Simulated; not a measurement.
**Fe in P-1, not its usual structure: parallel and opposed starts**

A self-consistent run ends on one state, which hangs on the start. Several orders of Fe in P-1, not its usual structure are therefore started and their energies compared.

Calculated with an electronic-structure code; PBEsol; plane-wave spin-polarised DFT, collinear, default PAW files, self-consistent single point.

This is not the structure that Fe takes at ambient pressure and room temperature (bcc); it is a model or a phase of other conditions.

## Step 1: Starting point

It takes space group P-1 (No. 2, triclinic). The conventional cell has a = 2.415 Å, b = 2.647 Å, c = 4.273 Å, α = 89.96°, β = 89.90°, γ = 63.01°. Fe has 12 Fe at 2.42 to 2.69 Å nearest.

## Step 2: Run 1 (ferro ++)

The first start has every moment pointing the same way.

File input.yaml:

```yaml
crystal:
  lattice:
    - [2.4153734936, 0.0, 0.0]
    - [1.2012560615, 2.3586740141, 0.0]
    - [0.0072576999, -0.0001609533, 4.2730867543]
  atoms:
    - { symbol: Fe, position: [0.86300463, 0.77051534, 0.7500009], spin: 2.8 }
    - { symbol: Fe, position: [0.13699537, 0.22948466, 0.24999909], spin: 2.8 }
magnetization:
  spin_polarized: true
kpoints:
  mp_grid: { grid: [16, 14, 8] }
hamiltonian:
  xc: pbesol
scf:
  occupations: { method: fermi_dirac, width: 0.1 }
  lower_state_search: "off"
checkpoint:
  write: ground.run
  compress: false
  write_wavefunctions: false
  write_every: 100000
```

On the command line:

```sh
$ dft run input.yaml --threads 4 --pin off --max-ram 8192MiB --backend cpu --events-out ev --progress --plain --runs-dir out
```

Numbers of over 12 decimals in the logs are rounded to 6 here.

Output:

```text
Engine: dft, aarch64-unknown-linux-gnu
Pseudopotentials: kind: paw
Pseudopotential: Fe, paw, valence charge 16, recommended cutoff 420 eV (normal), Fe.paw
Functional definition: PBEsol
  exchange = pbesol_x
  correlation = pbesol_c
Crystal: 2 atoms, lattice volume = 24.344 Å³
Basis set: ecut = 420 eV, 467 PW (Γ)
Bands: 23, of which v1, the nominal top of the filled ones, is band 16 counted from 1 (15 counted from 0)
Symmetry: 2 space group operations
Space group: P-1 (ITA 2), of the structure as read, at distance tolerance 2.9e-5 Å
Magnetic group: BNS 2.4 (UNI 4), of the structure as read, at distance tolerance 2.9e-5 Å
k-points: 900 of 1792
Non-local potential: Fe, projectors of the file, l = 0: 3, l = 1: 2, l = 2: 3, l = 3: 1
PAW form: soft (Blöchl's): semilocal exchange-correlation on the pseudo side does not see the compensation charge
PAW frozen core: Fe, regenerated for the run's functional, and the local potential with it (the file was generated under x = pbe(κ = 0.804, μ = 0.219515), c = pbe(β = 0.066725))
PAW one-centre angular grid: Fe, 590 points (default); XC on 64 Gauss nodes
Initial density: superposition of atomic densities (chi_scale 0.1, normalization cell)
Starting moments: Σ|m| = 5.6 μB on 2 of 2 sites
Initial wavefunctions: pseudopotential atomic-orbital guess
Functional: x = pbesol(κ = 0.804, μ = 0.123457), c = pbesol(β = 0.046)
iter 1 solved again at ethr=1.91e-3 eV; its pass at ethr=3.10e-3 eV (dr2=6.13e-1 eV) is discarded
SCF iter   1: F=—  HF=-8897.059431 eV  |F-HF|=—  |Δ(HF+E_count)|=         —  Δρ=4.04e-2 (↑4.04e-2 ↓3.81e-2)  dr2=6.13e-1  dr2_m=1.03e-1  M=5.019 μB ∫|m|=5.043 μB  β_m=0.30  ethr=1.91e-3  ⟨swp⟩=1.0  Hψ=205169  notcnv=0
preconditioner: auto → none  [metal: Δε(μ)=0.000 eV  Ē_g=8.371 eV  σ=0.100 eV  W_gap=0.00  n_scr=4 (ndim 8)  ℏωp=30.1 eV  f_vac=0.000  D(μ)=2.48/eV (n_scr^D=34)  sad-step TF]
SCF iter   2: F=—  HF=-8897.122281 eV  |F-HF|=—  |Δ(HF+E_count)|=   6.28e-2  Δρ=2.51e-2 (↑1.58e-2 ↓2.51e-2)  dr2=1.23e-1  dr2_m=4.90e-2  M=5.044 μB ∫|m|=5.091 μB  β_m=0.30  ethr=1.91e-3  ⟨swp⟩=2.3  Hψ=57393  notcnv=0
SCF iter   3: F=—  HF=-8897.161294 eV  |F-HF|=—  |Δ(HF+E_count)|=   3.90e-2  Δρ=1.55e-2 (↑8.56e-3 ↓1.55e-2)  dr2=1.06e-2  dr2_m=3.00e-2  M=5.047 μB ∫|m|=5.116 μB  β_m=1.00  ethr=3.84e-4  ⟨swp⟩=2.0  Hψ=58423  notcnv=0  defer=1
SCF iter   4: F=—  HF=-8897.219333 eV  |F-HF|=—  |Δ(HF+E_count)|=   5.80e-2  Δρ=4.41e-3 (↑4.41e-3 ↓2.99e-3)  dr2=7.32e-4  dr2_m=2.66e-3  M=5.008 μB ∫|m|=5.144 μB  β_m=1.00  ethr=3.33e-5  ⟨swp⟩=2.0  Hψ=82192  notcnv=0  defer=24
SCF iter   5: F=—  HF=-8897.235540 eV  |F-HF|=—  |Δ(HF+E_count)|=   1.62e-2  Δρ=2.55e-3 (↑2.55e-3 ↓8.70e-4)  dr2=7.63e-4  dr2_m=4.22e-4  M=5.004 μB ∫|m|=5.160 μB  β_m=1.00  ethr=2.29e-6  ⟨swp⟩=2.4  Hψ=79065  notcnv=0  defer=24
SCF iter   6: F=—  HF=-8897.246112 eV  |F-HF|=—  |Δ(HF+E_count)|=   1.06e-2  Δρ=1.09e-3 (↑1.09e-3 ↓4.53e-4)  dr2=1.66e-4  dr2_m=9.50e-5  M=5.008 μB ∫|m|=5.168 μB  β_m=1.00  ethr=2.29e-6  ⟨swp⟩=2.0  Hψ=62894  notcnv=0  defer=24
SCF iter   7: F=—  HF=-8897.252152 eV  |F-HF|=—  |Δ(HF+E_count)|=   6.04e-3  Δρ=5.78e-4 (↑5.78e-4 ↓3.83e-4)  dr2=2.77e-5  dr2_m=3.60e-5  M=5.011 μB ∫|m|=5.174 μB  β_m=0.30  ethr=5.17e-7  ⟨swp⟩=2.0  Hψ=70203  notcnv=0  defer=24
Mixer restart at iter 7: flushing history
spin-set hold released at iteration 7 (site moments contracting): the magnetisation degrees of freedom join the quasi-Newton model from the next iteration; the mixer history was flushed
SCF iter   8: F=—  HF=-8897.255879 eV  |F-HF|=—  |Δ(HF+E_count)|=   3.73e-3  Δρ=5.58e-4 (↑5.41e-4 ↓5.58e-4)  dr2=7.80e-6  dr2_m=5.87e-5  M=5.014 μB ∫|m|=5.178 μB  β_m=0.65  ethr=8.67e-8  ⟨swp⟩=2.0  Hψ=70845  notcnv=0  defer=24
SCF iter   9: F=—  HF=-8897.259800 eV  |F-HF|=—  |Δ(HF+E_count)|=   3.92e-3  Δρ=1.09e-3 (↑1.09e-3 ↓3.03e-4)  dr2=1.40e-4  dr2_m=8.97e-5  M=5.025 μB ∫|m|=5.193 μB  β_m=0.76  ethr=2.44e-8  ⟨swp⟩=3.1  Hψ=82848  notcnv=0  defer=24
SCF iter  10: F=—  HF=-8897.259820 eV  |F-HF|=—  |Δ(HF+E_count)|=   2.00e-5  Δρ=6.47e-4 (↑4.04e-4 ↓6.47e-4)  dr2=1.66e-4  dr2_m=5.94e-6  M=5.024 μB ∫|m|=5.192 μB  β_m=0.68  ethr=2.44e-8  ⟨swp⟩=3.1  Hψ=81694  notcnv=0  defer=25
SCF iter  11: F=—  HF=-8897.259786 eV  |F-HF|=—  |Δ(HF+E_count)|=   3.35e-5  Δρ=1.28e-4 (↑1.28e-4 ↓8.28e-5)  dr2=3.74e-7  dr2_m=2.45e-6  M=5.027 μB ∫|m|=5.196 μB  β_m=0.84  ethr=2.44e-8  ⟨swp⟩=2.0  Hψ=72372  notcnv=0  defer=25
SCF iter  12: F=—  HF=-8897.259787 eV  |F-HF|=—  |Δ(HF+E_count)|=   5.68e-7  Δρ=4.70e-5 (↑4.70e-5 ↓2.33e-5)  dr2=1.79e-7  dr2_m=2.41e-7  M=5.028 μB ∫|m|=5.197 μB  β_m=0.92  ethr=3.13e-10  ⟨swp⟩=3.0  Hψ=94315  notcnv=0
SCF iter  13: F=-8897.259787 eV  HF=-8897.259787 eV  |F-HF|=1.09e-8  |Δ(HF+E_count)|=   9.52e-8  Δρ=1.22e-5 (↑1.22e-5 ↓1.10e-5)  dr2=1.68e-8  dr2_m=1.75e-8  M=5.029 μB ∫|m|=5.197 μB  ethr=3.13e-10  ⟨swp⟩=2.9  Hψ=84116  notcnv=0
SCF 1 converged in 13 iterations: F = -8897.259787 eV  dr2 = 1.68e-8
  greatest PAW one-centre occupation: 1.002 electrons in one spin orbital (limit 2), on the Fe atom at site 1 (counted from 0), in its partial waves of l = 1
SCF converged after 13 iterations
Magnetization: 5.0286 μB (18.5143 up, 13.4857 down)
Absolute magnetization: 5.1970 μB (∫|ρ↑−ρ↓|, with the PAW one-centre terms)
Spin contamination: 0.0753 ħ² per cell (⟨S²⟩ above its minimum at these occupations)
Per-site moments (μB) at R_I (Å): [(2.521667, 0.99634156611), (2.521667, 0.99634156611)]
Free energy (F): -8897.259787 eV
Harris-Foulkes:  -8897.259787 eV  (|F-HF|=1.09e-8)
Internal energy: -8897.184983 eV  (E = F + TS)
E sigma→0 (E₀):  -8897.222385 eV
Entropy (-TS):   -0.074804 eV (-37.402 meV/atom)
Fermi energy:    17.082514 eV
--- Per-component energies (eV) ---
  E_band       = -467.327425
  E_kinetic    = 697.483647
  E_local      = -4310.498551  (includes V_loc(G=0)·N_el)
  E_nonlocal   = 443.655989
  E_hartree    = 1800.326012
  E_xc         = -232.494223
  E_vxc        = -300.538841  (∫ρ·V_xc dr)
  E_paw        = -2671.950339  (= ΣΔE_a)
  E_vpaw       = -598.082104  (= ΣTr[D̂ρ^β])
  E_aug_tail   = 0.001691  (compensation charges beyond the density's cutoff)
  E_ewald      = -4624.067613
  E_core_change = 0.358403  (= ΣΔE_core)
  E_smearing   = -0.074804  (= −TS)
  E_closure    = 0.000000  (closes the sum)
  Σ components = -8897.259787   (vs F -8897.259787, Δ=0.00e0)
```

The job ended after 20 s (4 threads of Arm Neoverse V1, shared host; peak memory 0.88 GiB).

The column dr2 measures how far the density is from self-consistency, as an energy; F and HF (Harris–Foulkes) agree once it is small.

Site moment by atom:

```
atom  site moment (μB)
 Fe1              2.52
 Fe2              2.52
```

The run ends ferromagnetic, with moments up to 2.52 μB.

## Step 3: Order 2, typed as antiferro q=(1/2,1/2,1/2) +−+−

Wavevectors q are in fractions of the reciprocal vectors of the first cell as typed.

Opposed moments come next.

This order needs a doubled cell of 4 atoms.

input.yaml, the sections that differ from step 2:

```yaml
crystal:
  lattice:
    - [4.8307469872, 0.0, 0.0]
    - [3.6166295551, 2.3586740141, 0.0]
    - [2.4226311935, -0.0001609533, 4.2730867543]
  atoms:
    - { symbol: Fe, position: [0.671244195, 0.77051534, 0.7500009], spin: 2.8 }
    - { symbol: Fe, position: [0.171244195, 0.77051534, 0.7500009], spin: -2.8 }
    - { symbol: Fe, position: [0.82875581, 0.22948466, 0.24999909], spin: 2.8 }
    - { symbol: Fe, position: [0.32875581, 0.22948466, 0.24999909], spin: -2.8 }
kpoints:
  mp_grid: { grid: [13, 14, 8] }
# magnetization, hamiltonian, scf, checkpoint: as in step 2
```

Output:

```text
[...]
Crystal: 4 atoms, lattice volume = 48.688 Å³
Basis set: ecut = 420 eV, 951 PW (Γ)
Bands: 46, of which v1, the nominal top of the filled ones, is band 32 counted from 1 (31 counted from 0)
Symmetry: 2 space group operations
[...]
k-points: 730 of 1456
[...]
Starting moments: Σ|m| = 11.2 μB on 4 of 4 sites
Starting magnetic order: antiferromagnet; a translation exchanges its spin sublattices: spin-degenerate at every k-point
[...]
SCF iter   1: F=—  HF=-17794.036222 eV  |F-HF|=—  |Δ(HF+E_count)|=         —  Δρ=6.31e-2 (↑6.31e-2 ↓6.31e-2)  dr2=2.16e0  dr2_m=9.54e-1  M=0.000 μB ∫|m|=9.024 μB  β_m=0.30  ethr=3.10e-3  ⟨swp⟩=5.1  Hψ=109925  notcnv=0  defer=938
[...]
spin=Collinear: Kerker preconditioning applied to the charge; magnetization (m = ρ↑ − ρ↓) channel mixes plain (no charge-response kernel on spin).
SCF iter   2: F=—  HF=-17793.922783 eV  |F-HF|=—  |Δ(HF+E_count)|=   1.13e-1  Δρ=3.70e-2 (↑3.70e-2 ↓3.70e-2)  dr2=3.70e-1  dr2_m=4.69e-1  M=0.000 μB ∫|m|=8.989 μB  β_m=0.30  ethr=3.10e-3  ⟨swp⟩=2.0  Hψ=45441  notcnv=0  defer=1603
[...]
SCF iter  17: F=-17794.075753 eV  HF=-17794.075753 eV  |F-HF|=1.10e-9  |Δ(HF+E_count)|=   7.50e-9  Δρ=2.28e-6 (↑2.28e-6 ↓2.28e-6)  dr2=1.67e-9  dr2_m=5.47e-10  M=0.000 μB ∫|m|=8.160 μB  ethr=1.56e-10  ⟨swp⟩=1.1  Hψ=78792  notcnv=0
SCF 1 converged in 17 iterations: F = -17794.075753 eV  dr2 = 1.67e-9
[...]
SCF converged after 17 iterations
Magnetization: 0.0000 μB (32.0000 up, 32.0000 down)
Absolute magnetization: 8.1601 μB (∫|ρ↑−ρ↓|, with the PAW one-centre terms)
[...]
Per-site moments (μB) at R_I (Å): [(1.958001, 0.996342), (-1.958001, 0.996342), (1.958001, 0.996342), (-1.958001, 0.996342)]
Free energy (F): -17794.075753 eV
[...]
Internal energy: -17793.869183 eV  (E = F + TS)
E sigma→0 (E₀):  -17793.972468 eV
Entropy (-TS):   -0.206570 eV (-51.643 meV/atom)
Fermi energy:    17.179550 eV
[...]
```

Run time: 43 s. Hardware: 4 threads; peak memory 1.8 GiB.

Site moment by atom:

```
atom  site moment (μB)
 Fe1              1.96
 Fe2             -1.96
 Fe3              1.96
 Fe4             -1.96
```

The run ends antiferromagnetic, with moments up to 1.96 μB, 111 meV an atom above the first run in free energy.

## Step 4: Start 3: antiferro +−

A self-consistent run from these starting moments shows which magnetic state they lead to.

input.yaml, the sections that differ from step 3:

```yaml
crystal:
  lattice:
    - [2.4153734936, 0.0, 0.0]
    - [1.2012560615, 2.3586740141, 0.0]
    - [0.0072576999, -0.0001609533, 4.2730867543]
  atoms:
    - { symbol: Fe, position: [0.86300463, 0.77051534, 0.7500009], spin: 2.8 }
    - { symbol: Fe, position: [0.13699537, 0.22948466, 0.24999909], spin: -2.8 }
kpoints:
  mp_grid: { grid: [16, 14, 8] }
# magnetization, hamiltonian, scf, checkpoint: as in step 3
```

Output:

```text
[...]
Crystal: 2 atoms, lattice volume = 24.344 Å³
Basis set: ecut = 420 eV, 467 PW (Γ)
Bands: 23, of which v1, the nominal top of the filled ones, is band 16 counted from 1 (15 counted from 0)
Symmetry: 1 space group operations
[...]
k-points: 900 of 1792 (time reversal used)
[...]
Starting moments: Σ|m| = 5.6 μB on 2 of 2 sites
[...]
Magnetization: -0.0000 μB (16.0000 up, 16.0000 down)
Absolute magnetization: 4.2267 μB (∫|ρ↑−ρ↓|, with the PAW one-centre terms)
[...]
Per-site moments (μB) at R_I (Å): [(2.039005, 0.99634156611), (-2.039006, 0.99634156611)]
Free energy (F): -8897.117223 eV
[...]
Internal energy: -8897.023289 eV  (E = F + TS)
E sigma→0 (E₀):  -8897.070256 eV
Entropy (-TS):   -0.093934 eV (-46.967 meV/atom)
Fermi energy:    17.104009 eV
[...]
[key lines of the parts left out:]
SCF converged after 18 iterations
```

It took 47 s on 4 threads; peak memory 1.1 GiB.

Site moment by atom:

```
atom  site moment (μB)
 Fe1              2.04
 Fe2             -2.04
```

The run ends antiferromagnetic, with moments up to 2.04 μB, 71.3 meV an atom above the first run in free energy.

## Step 5: Order 4, typed as antiferro q=(0,1/2,1/2) +−−+

The density is converged from the given moments; the state reached depends on that start.

This order needs a doubled cell of 4 atoms.

input.yaml, the sections that differ from step 4:

```yaml
crystal:
  lattice:
    - [2.4153734936, 0.0, 0.0]
    - [2.402512123, 4.7173480282, 0.0]
    - [1.2085137614, 2.3585130608, 4.2730867543]
  atoms:
    - { symbol: Fe, position: [0.86300463, 0.01025722, 0.7500009], spin: 2.8 }
    - { symbol: Fe, position: [0.86300463, 0.51025722, 0.7500009], spin: -2.8 }
    - { symbol: Fe, position: [0.13699537, 0.989742785, 0.24999909], spin: -2.8 }
    - { symbol: Fe, position: [0.13699537, 0.489742785, 0.24999909], spin: 2.8 }
kpoints:
  mp_grid: { grid: [15, 8, 8] }
# magnetization, hamiltonian, scf, checkpoint: as in step 4
```

Output:

```text
[...]
Crystal: 4 atoms, lattice volume = 48.688 Å³
Basis set: ecut = 420 eV, 927 PW (Γ)
Bands: 46, of which v1, the nominal top of the filled ones, is band 32 counted from 1 (31 counted from 0)
Symmetry: 2 space group operations
[...]
k-points: 482 of 960
[...]
Starting moments: Σ|m| = 11.2 μB on 4 of 4 sites
[...]
Absolute magnetization: 8.4767 μB (∫|ρ↑−ρ↓|, with the PAW one-centre terms)
[...]
Per-site moments (μB) at R_I (Å): [(2.034146, 0.99634156611), (-2.034146, 0.99634156611), (-2.034146, 0.99634156611), (2.034146, 0.99634156611)]
Free energy (F): -17794.309536 eV
[...]
Internal energy: -17794.128300 eV  (E = F + TS)
E sigma→0 (E₀):  -17794.218918 eV
Entropy (-TS):   -0.181236 eV (-45.309 meV/atom)
Fermi energy:    17.137322 eV
[...]
[key lines of the parts left out:]
SCF converged after 16 iterations
Magnetization: 0.0000 μB (32.0000 up, 32.0000 down)
```

Elapsed: 24 s, on 4 threads; peak memory 1.3 GiB.

The run ends antiferromagnetic, with moments up to 2.03 μB, 52.5 meV an atom above the first run in free energy.

## Step 6: Start 5: antiferro q=(0,0,1/2) +−+−

The cell is doubled to 4 atoms to hold this order.

This run holds the same structure in another cell (b 5.294 → 2.647 Å, c 5.028 → 8.546 Å, α 58.2 → 90.0°, β 76.1 → 89.9°).

input.yaml, the sections that differ from step 5:

```yaml
crystal:
  lattice:
    - [2.4153734936, 0.0, 0.0]
    - [1.2012560615, 2.3586740141, 0.0]
    - [0.0145153998, -0.0003219066, 8.5461735086]
  atoms:
    - { symbol: Fe, position: [0.86300463, 0.77051534, 0.37500045], spin: 2.8 }
    - { symbol: Fe, position: [0.86300463, 0.77051534, 0.87500045], spin: -2.8 }
    - { symbol: Fe, position: [0.13699537, 0.22948466, 0.124999545], spin: 2.8 }
    - { symbol: Fe, position: [0.13699537, 0.22948466, 0.624999545], spin: -2.8 }
kpoints:
  mp_grid: { grid: [16, 14, 4] }
# magnetization, hamiltonian, scf, checkpoint: as in step 5
```

Output:

```text
[...]
Crystal: 4 atoms, lattice volume = 48.688 Å³
Basis set: ecut = 420 eV, 945 PW (Γ)
Bands: 46, of which v1, the nominal top of the filled ones, is band 32 counted from 1 (31 counted from 0)
Symmetry: 2 space group operations
[...]
k-points: 452 of 896
[...]
Starting moments: Σ|m| = 11.2 μB on 4 of 4 sites
[...]
Absolute magnetization: 9.1283 μB (∫|ρ↑−ρ↓|, with the PAW one-centre terms)
[...]
Per-site moments (μB) at R_I (Å): [(2.202915, 0.99634156611), (-2.202915, 0.99634156611), (2.202915, 0.99634156611), (-2.202915, 0.99634156611)]
Free energy (F): -17794.429734 eV
[...]
Internal energy: -17794.237902 eV  (E = F + TS)
E sigma→0 (E₀):  -17794.333818 eV
Entropy (-TS):   -0.191832 eV (-47.958 meV/atom)
Fermi energy:    17.135328 eV
[...]
[key lines of the parts left out:]
SCF converged after 15 iterations
Magnetization: 0.0000 μB (32.0000 up, 32.0000 down)
```

Elapsed: 22 s, on 4 threads; peak memory 1.2 GiB.

The run ends antiferromagnetic, with moments up to 2.20 μB, 22.5 meV an atom above the first run in free energy.

(Part 1 of 2 ends here.)

[Logs and program files are shortened in this print: banners, set-up blocks, solver, clock and traceback lines can be left out without a mark of their own.]

[Logs are printed without paths, hosts, clocks, repeated set-up lines and the standing remarks that a program may print on its own settings, such as how far it seeks lower states.]

[Hosts, paths, dates, database ids (printed as entryN), source tags and the programs' standing remarks are cut or masked in the printed files.]

[Where a cell is said to come from a database of computed structures, the database is the Materials Project.]
